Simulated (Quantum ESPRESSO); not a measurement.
## Angle-resolved view of the (110) face of CsCl-type AlRu (12-atom slab)

How far below the vacuum do the levels of the (110) face of CsCl-type AlRu (12-atom slab) lie, and where along the normal do they sit?

Calculated with Quantum ESPRESSO 7.5; DFT, PBEsol, plane waves, ultrasoft GBRV pseudopotentials, scalar-relativistic.

**1. The structure**

The cell holds 12 atoms: 6 Al and 6 Ru. Cell: a = 2.992 Å, b = 4.231 Å, c = 26.577 Å, α = 90.0°, β = 90.0°, γ = 90.0°. It derives from AlRu. How the cell was made: stoichiometric; both faces alike; atoms in the cell: 12. Regions: L1, 2 atoms (1 Ru and 1 Al); L2, 2 atoms (1 Ru and 1 Al); L3, 2 atoms (1 Al and 1 Ru); mid, 2 atoms (1 Al and 1 Ru); rest, 4 atoms (2 Al and 2 Ru). Vacuum lies along c.

**2. Relaxing the atoms**

The cut or typed positions aren't at rest, and spectra shift with geometry, so the relaxation comes first. 4 atoms are held to stand for the bulk.

Contents of relax.in:

```
&control
  calculation = 'relax'
  prefix = 'pes'
  outdir = './tmp'
  pseudo_dir = './pp'
  tprnfor = .true.
  nstep = 45
  forc_conv_thr = 0.00117
/
&system
  ibrav = 0
  nat = 12
  ntyp = 2
  ecutwfc = 40.0
  ecutrho = 200.0
  occupations = 'smearing'
  nbnd = 68
  smearing = 'fd'
  degauss = 0.00367
/
&electrons
  conv_thr = 7.2e-08
  mixing_beta = 0.3
  electron_maxstep = 120
  mixing_mode = 'local-TF'
/
&ions
/
ATOMIC_SPECIES
Al 26.9815 al_pbesol_v1.uspp.F.UPF
Ru 101.0700 ru_pbesol_v1.2.uspp.F.UPF
CELL_PARAMETERS angstrom
 2.991600000 0.000000000 0.000000000
 0.000000000 4.230761293 0.000000000
 0.000000000 0.000000000 26.576903233
ATOMIC_POSITIONS crystal
Al 1.000000000 0.000000000 0.698986751
Ru 0.500000000 0.500000000 0.698986751
Al 1.000000000 0.500000000 0.619392050
Ru 0.500000000 0.000000000 0.619392050
Al 1.000000000 0.000000000 0.539797350 0 0 0
Ru 0.500000000 0.500000000 0.539797350 0 0 0
Al 1.000000000 0.500000000 0.460202650 0 0 0
Ru 0.500000000 0.000000000 0.460202650 0 0 0
Al 1.000000000 0.000000000 0.380607950
Ru 0.500000000 0.500000000 0.380607950
Al 1.000000000 0.500000000 0.301013249
Ru 0.500000000 0.000000000 0.301013249
K_POINTS automatic
10 8 1 0 0 0
```

On the command line:

```console
$ OMP_NUM_THREADS=1 mpirun -n 4 pw.x -nk 4 -in relax.in > relax.out
```

Output:

```text
Program PWSCF v.7.5 starts

     This program is part of the open-source Quantum ESPRESSO suite
     for quantum simulation of materials; please cite
         "P. Giannozzi et al., J. Phys.:Condens. Matter 21 395502 (2009);
         "P. Giannozzi et al., J. Phys.:Condens. Matter 29 465901 (2017);
         "P. Giannozzi et al., J. Chem. Phys. 152 154105 (2020);
          URL
     in publications or presentations arising from this work. More details at

     Parallel version (MPI & OpenMP), running on       4 processor cores
     Number of MPI processes:                 4
     Threads/MPI process:                     1

     MPI processes distributed on     1 nodes
     96181 MiB available memory on the printing compute node when the environment starts

     Current dimensions of program PWSCF are:
     Max number of different atomic species (ntypx) = 10
     Max number of k-points (npk) =  40000
     Max angular momentum in pseudopotentials (lmaxx) =  4
     Message from routine setup:
     using ibrav=0 with symmetry is DISCOURAGED, use correct ibrav instead

     K-points division:     npool     =       4
     Subspace diagonalization in iterative solution of the eigenvalue problem:
     a serial algorithm will be used

     G-vector sticks info
     --------------------
     sticks:   dense  smooth     PW     G-vecs:    dense   smooth      PW
     Sum         715     579    173               108241    77573   13135

     Using Slab Decomposition

     bravais-lattice index     =            0
     lattice parameter (alat)  =       5.6533  a.u.
     unit-cell volume          =    2269.9852 (a.u.)^3
     number of atoms/cell      =           12
     number of atomic types    =            2
     number of electrons       =       114.00
     number of Kohn-Sham states=           68
     kinetic-energy cutoff     =      40.0000  Ry
     charge density cutoff     =     200.0000  Ry
     scf convergence threshold =      7.2E-08
     mixing beta               =       0.3000
     number of iterations used =            8  local-TF  mixing
     energy convergence thresh.=      1.0E-04
     force convergence thresh. =      1.2E-03
     Exchange-correlation= SLA  PW   PSX  PSC
                           (   1   4  10   8   0   0   0)
     nstep                     =           45

     celldm(1)=   5.653305  celldm(2)=   0.000000  celldm(3)=   0.000000
     celldm(4)=   0.000000  celldm(5)=   0.000000  celldm(6)=   0.000000

     crystal axes: (cart. coord. in units of alat)
               a(1) = (   1.000000   0.000000   0.000000 )
               a(2) = (   0.000000   1.414214   0.000000 )
               a(3) = (   0.000000   0.000000   8.883843 )

     reciprocal axes: (cart. coord. in units 2 pi/alat)
               b(1) = (  1.000000  0.000000  0.000000 )
               b(2) = (  0.000000  0.707107  0.000000 )
               b(3) = (  0.000000  0.000000  0.112564 )

     PseudoPot. # 1 for Al read from file:
     ./pp/al_pbesol_v1.uspp.F.UPF
     Pseudo is Ultrasoft + core correction, Zval =  3.0
     Generated by new atomic code, or converted to UPF format
     Using radial grid of  893 points,  3 beta functions with:
                l(1) =   0
                l(2) =   1
                l(3) =   2
     Q(r) pseudized with  8 coefficients,  rinner =    0.900   0.900   0.900
                                                       0.900   0.900

     PseudoPot. # 2 for Ru read from file:
     ./pp/ru_pbesol_v1.2.uspp.F.UPF
     Pseudo is Ultrasoft + core correction, Zval = 16.0
     Generated by new atomic code, or converted to UPF format
     Using radial grid of  967 points,  6 beta functions with:
                l(1) =   0
                l(2) =   0
                l(3) =   1
                l(4) =   1
                l(5) =   2
                l(6) =   2
     Q(r) pseudized with  8 coefficients,  rinner =    1.300   1.300   1.300
                                                       1.300   1.300

     atomic species   valence    mass     pseudopotential
     Al                3.00    26.98150     Al( 1.00)
     Ru               16.00   101.07000     Ru( 1.00)

      8 Sym. Ops., with inversion, found ( 4 have fractional translation)

   Cartesian axes

     site n.     atom                  positions (alat units)
         1        Al     tau(   1) = (   1.0000000   0.0000000   6.2096882  )
         2        Ru     tau(   2) = (   0.5000000   0.7071068   6.2096882  )
         3        Al     tau(   3) = (   1.0000000   0.7071068   5.5025814  )
         4        Ru     tau(   4) = (   0.5000000   0.0000000   5.5025814  )
         5        Al     tau(   5) = (   1.0000000   0.0000000   4.7954746  )
         6        Ru     tau(   6) = (   0.5000000   0.7071068   4.7954746  )
         7        Al     tau(   7) = (   1.0000000   0.7071068   4.0883679  )
         8        Ru     tau(   8) = (   0.5000000   0.0000000   4.0883679  )
         9        Al     tau(   9) = (   1.0000000   0.0000000   3.3812611  )
        10        Ru     tau(  10) = (   0.5000000   0.7071068   3.3812611  )
        11        Al     tau(  11) = (   1.0000000   0.7071068   2.6741543  )
        12        Ru     tau(  12) = (   0.5000000   0.0000000   2.6741543  )

     number of k points=    30  Fermi-Dirac smearing, width (Ry)=  0.0037
                       cart. coord. in units 2pi/alat
        k(    1) = (   0.0000000   0.0000000   0.0000000), wk =   0.0250000
        k(    2) = (   0.0000000   0.0883883   0.0000000), wk =   0.0500000
        k(    3) = (   0.0000000   0.1767767   0.0000000), wk =   0.0500000
        k(    4) = (   0.0000000   0.2651650   0.0000000), wk =   0.0500000
        k(    5) = (   0.0000000  -0.3535534   0.0000000), wk =   0.0250000
        k(    6) = (   0.1000000   0.0000000   0.0000000), wk =   0.0500000
        k(    7) = (   0.1000000   0.0883883   0.0000000), wk =   0.1000000
        k(    8) = (   0.1000000   0.1767767   0.0000000), wk =   0.1000000
        k(    9) = (   0.1000000   0.2651650   0.0000000), wk =   0.1000000
        k(   10) = (   0.1000000  -0.3535534   0.0000000), wk =   0.0500000
        k(   11) = (   0.2000000   0.0000000   0.0000000), wk =   0.0500000
        k(   12) = (   0.2000000   0.0883883   0.0000000), wk =   0.1000000
        k(   13) = (   0.2000000   0.1767767   0.0000000), wk =   0.1000000
        k(   14) = (   0.2000000   0.2651650   0.0000000), wk =   0.1000000
        k(   15) = (   0.2000000  -0.3535534   0.0000000), wk =   0.0500000
        k(   16) = (   0.3000000   0.0000000   0.0000000), wk =   0.0500000
[...]
k = 0.4000 0.0000 0.0000 (  9688 PWs)   bands (ev):

[...]
k = 0.4000 0.0884 0.0000 (  9681 PWs)   bands (ev):

[...]
k = 0.4000 0.1768 0.0000 (  9686 PWs)   bands (ev):

[...]
k = 0.4000 0.2652 0.0000 (  9689 PWs)   bands (ev):

[...]
k = 0.4000-0.3536 0.0000 (  9700 PWs)   bands (ev):

[...]
k =-0.5000 0.0000 0.0000 (  9660 PWs)   bands (ev):

[...]
k =-0.5000 0.0884 0.0000 (  9686 PWs)   bands (ev):

[...]
8.3082   8.5913   8.6967   9.6836

          k =-0.5000 0.1768 0.0000 (  9690 PWs)   bands (ev):

[...]
7.6247   7.9410   9.1145   9.5315

          k =-0.5000 0.2652 0.0000 (  9704 PWs)   bands (ev):

[...]
7.4609   7.6342   9.0171   9.0328

          k =-0.5000-0.3536 0.0000 (  9688 PWs)   bands (ev):

[...]
7.5198   7.5198   8.7566   8.7566

     the Fermi energy is     5.2788 ev

!    total energy              =   -1205.71929282 Ry
[...]
smearing contrib. (-TS)   =      -0.00686422 Ry
     internal energy E=F+TS    =   -1205.71242860 Ry

     The total energy is F=E-TS. E is the sum of the following terms:
     one-electron contribution =   -8951.36517343 Ry
     hartree contribution      =    4493.40998854 Ry
     xc contribution           =    -180.87783876 Ry
     ewald contribution        =    3433.12059504 Ry

     convergence has been achieved in  14 iterations

[...]
Forces acting on atoms (cartesian axes, Ry/au):

[...]
atom    5 type  1   force =     0.00000000    0.00000000   -0.00228604
     atom    6 type  2   force =     0.00000000    0.00000000   -0.00015755
     atom    7 type  1   force =     0.00000000    0.00000000    0.00228604
     atom    8 type  2   force =     0.00000000    0.00000000    0.00015755
     atom    9 type  1   force =     0.00000000    0.00000000    0.00561406
     atom   10 type  2   force =     0.00000000    0.00000000    0.00136341
     atom   11 type  1   force =     0.00000000    0.00000000    0.00269623
     atom   12 type  2   force =     0.00000000    0.00000000   -0.00372709

     Total force =     0.010444     Total SCF correction =     0.000085
     Energy error            =      1.4E-04 Ry
     Gradient error          =      5.6E-03 Ry/Bohr

     number of scf cycles    =   7
     number of bfgs steps    =   6

     energy             old  =   -1205.7191483153 Ry
     energy             new  =   -1205.7192928199 Ry

     CASE: energy            _new < energy            _old

     new trust radius        =       0.0153213937 bohr
     new conv_thr            =       0.0000000010 Ry

ATOMIC_POSITIONS (crystal)
Al               1.0000000000        0.0000000000        0.6974436973
Ru               0.5000000000        0.5000000000        0.6962319113
Al               1.0000000000        0.5000000000        0.6187185838
Ru               0.5000000000        0.0000000000        0.6181780589
Al               1.0000000000        0.0000000000        0.5397973500    0   0   0
Ru               0.5000000000        0.5000000000        0.5397973500    0   0   0
Al               1.0000000000        0.5000000000        0.4602026500    0   0   0
Ru               0.5000000000        0.0000000000        0.4602026500    0   0   0
Al               1.0000000000        0.0000000000        0.3812814162
Ru               0.5000000000        0.5000000000        0.3818219411
Al               1.0000000000        0.5000000000        0.3025563027
Ru               0.5000000000        0.0000000000        0.3037680887

     XML data file
     NEW-OLD atomic charge density approx. for the potential

[...]
per-process dynamical memory:   200.5 Mb

     Self-consistent Calculation

[...]
total energy              =   -1205.71945132 Ry
     estimated scf accuracy    <       0.00001003 Ry

     iteration #  7     ecut=    40.00 Ry     beta= 0.30
     Davidson diagonalization with overlap
     ethr =  8.80E-09,  avg # of iterations =  2.0

     negative rho (up, down):  4.371E-01 0.000E+00

     total cpu time spent up to now is     1375.3 secs

     total energy              =   -1205.71944873 Ry
     estimated scf accuracy    <       0.00001390 Ry

     iteration #  8     ecut=    40.00 Ry     beta= 0.30
     Davidson diagonalization with overlap
     ethr =  8.80E-09,  avg # of iterations =  2.0

     negative rho (up, down):  4.371E-01 0.000E+00

     total cpu time spent up to now is     1387.7 secs

     total energy              =   -1205.71945227 Ry
     estimated scf accuracy    <       0.00000164 Ry

     iteration #  9     ecut=    40.00 Ry     beta= 0.30
     Davidson diagonalization with overlap
     ethr =  1.44E-09,  avg # of iterations =  2.0

     negative rho (up, down):  4.372E-01 0.000E+00

     total cpu time spent up to now is     1399.2 secs

     total energy              =   -1205.71945393 Ry
     estimated scf accuracy    <       0.00000110 Ry

     iteration # 10     ecut=    40.00 Ry     beta= 0.30
     Davidson diagonalization with overlap
     ethr =  9.62E-10,  avg # of iterations =  2.2

     negative rho (up, down):  4.372E-01 0.000E+00

     total cpu time spent up to now is     1410.9 secs

     total energy              =   -1205.71945444 Ry
     estimated scf accuracy    <       0.00000015 Ry

     iteration # 11     ecut=    40.00 Ry     beta= 0.30
     Davidson diagonalization with overlap
     ethr =  1.27E-10,  avg # of iterations =  2.1

     negative rho (up, down):  4.373E-01 0.000E+00

     total cpu time spent up to now is     1423.2 secs

     total energy              =   -1205.71945456 Ry
     estimated scf accuracy    <       0.00000011 Ry

     iteration # 12     ecut=    40.00 Ry     beta= 0.30
     Davidson diagonalization with overlap
     ethr =  9.51E-11,  avg # of iterations =  2.1

     negative rho (up, down):  4.373E-01 0.000E+00

     total cpu time spent up to now is     1435.0 secs

     total energy              =   -1205.71945458 Ry
     estimated scf accuracy    <          4.6E-09 Ry

     iteration # 13     ecut=    40.00 Ry     beta= 0.30
     Davidson diagonalization with overlap
     ethr =  4.05E-12,  avg # of iterations =  2.1

     negative rho (up, down):  4.373E-01 0.000E+00

     total cpu time spent up to now is     1446.9 secs

     total energy              =   -1205.71945458 Ry
     estimated scf accuracy    <          1.3E-09 Ry

     iteration # 14     ecut=    40.00 Ry     beta= 0.30
     Davidson diagonalization with overlap
     ethr =  1.11E-12,  avg # of iterations =  2.2

     negative rho (up, down):  4.373E-01 0.000E+00

     total cpu time spent up to now is     1459.0 secs

     End of self-consistent calculation

          k = 0.0000 0.0000 0.0000 (  9651 PWs)   bands (ev):

[...]
9.0441   9.6440   9.8085  10.1194

          k = 0.0000 0.0884 0.0000 (  9680 PWs)   bands (ev):

[...]
8.4103   9.1815   9.7616   9.9351

          k = 0.0000 0.1768 0.0000 (  9728 PWs)   bands (ev):

[...]
7.8045   8.3004   9.3582  10.1521

          k = 0.0000 0.2652 0.0000 (  9768 PWs)   bands (ev):

   -66.5400 -66.5399 -66.5074 -66.5015 -66.3908 -66.3908 -36.7010 -36.6936
   -36.6686 -36.6563 -36.5856 -36.5769 -36.5116 -36.5115 -36.5082 -36.5031
   -36.4697 -36.4628 -36.4364 -36.4340 -36.3930 -36.3926 -36.3926 -36.3920
    -3.0186  -2.4333  -1.4894  -1.2547  -0.6943  -0.3934   0.1650   0.6007
     1.0687   1.2444   1.7367   1.9669   2.2223   2.3990   2.5696   2.6762
     2.8892   3.0299   3.6498   3.6912   3.7241   3.7249   3.8106   3.9764
     3.9927   3.9938   4.0500   4.0828   4.3978   4.5248   4.8703   5.1182
     5.3123   5.4726   5.5627   5.6308   5.7186   5.7366   7.6036   7.7030
     7.9028   8.0163   8.6758   9.57
```

Elapsed: 30 min, on 4 MPI ranks of Arm Neoverse V1, shared host; 2 h of CPU time.

Relaxation path:

| step | energy less that of the first step (eV) | largest force (eV/Å) |
| --- | --- | --- |
| 1 | 0.0000 | 0.3375 |
| 2 | -0.0049 | 0.2789 |
| 3 | -0.0095 | 0.2198 |
| 4 | -0.0150 | 0.1367 |
| 5 | -0.0205 | 0.1269 |
| 6 | -0.0238 | 0.1644 |
| 7 | -0.0257 | 0.1443 |
| 8 | -0.0279 | 0.0882 |
| 9 | -0.0293 | 0.1139 |
| 10 | -0.0294 | 0.1100 |

The atoms that moved most (Å):

| atom | dx | dy | dz | length |
| --- | --- | --- | --- | --- |
| Ru12 | 0.000 | 0.000 | 0.073 | 0.073 |
| Ru2 | 0.000 | 0.000 | -0.073 | 0.073 |
| Al11 | 0.000 | 0.000 | 0.050 | 0.050 |
| Al1 | 0.000 | 0.000 | -0.050 | 0.050 |
| Ru4 | 0.000 | 0.000 | -0.036 | 0.036 |
| Ru10 | 0.000 | 0.000 | 0.036 | 0.036 |
| Al9 | 0.000 | 0.000 | 0.028 | 0.028 |
| Al3 | 0.000 | 0.000 | -0.028 | 0.028 |

Numbers from this step:

```yaml
free_energy: -16404.6504 eV
fermi_energy: 5.275 eV
```

The relaxation ends 2.4 meV an atom lower, with a reported largest force of 0.11 eV/Å.

[end of part 1 of 5]

[Logs are printed without paths, hosts, clocks, repeated set-up lines and the standing remarks that a program may print on its own settings, such as how far it seeks lower states.]

[Hosts, paths, dates, database ids (printed as entryN), source tags and the programs' standing remarks are cut or masked in the printed files.]

[Maps of the electrostatic potential energy from the unnamed code leave out the sawtooth potential of an applied field or a dipole correction, so their vacuum need not be flat; work functions include it.]
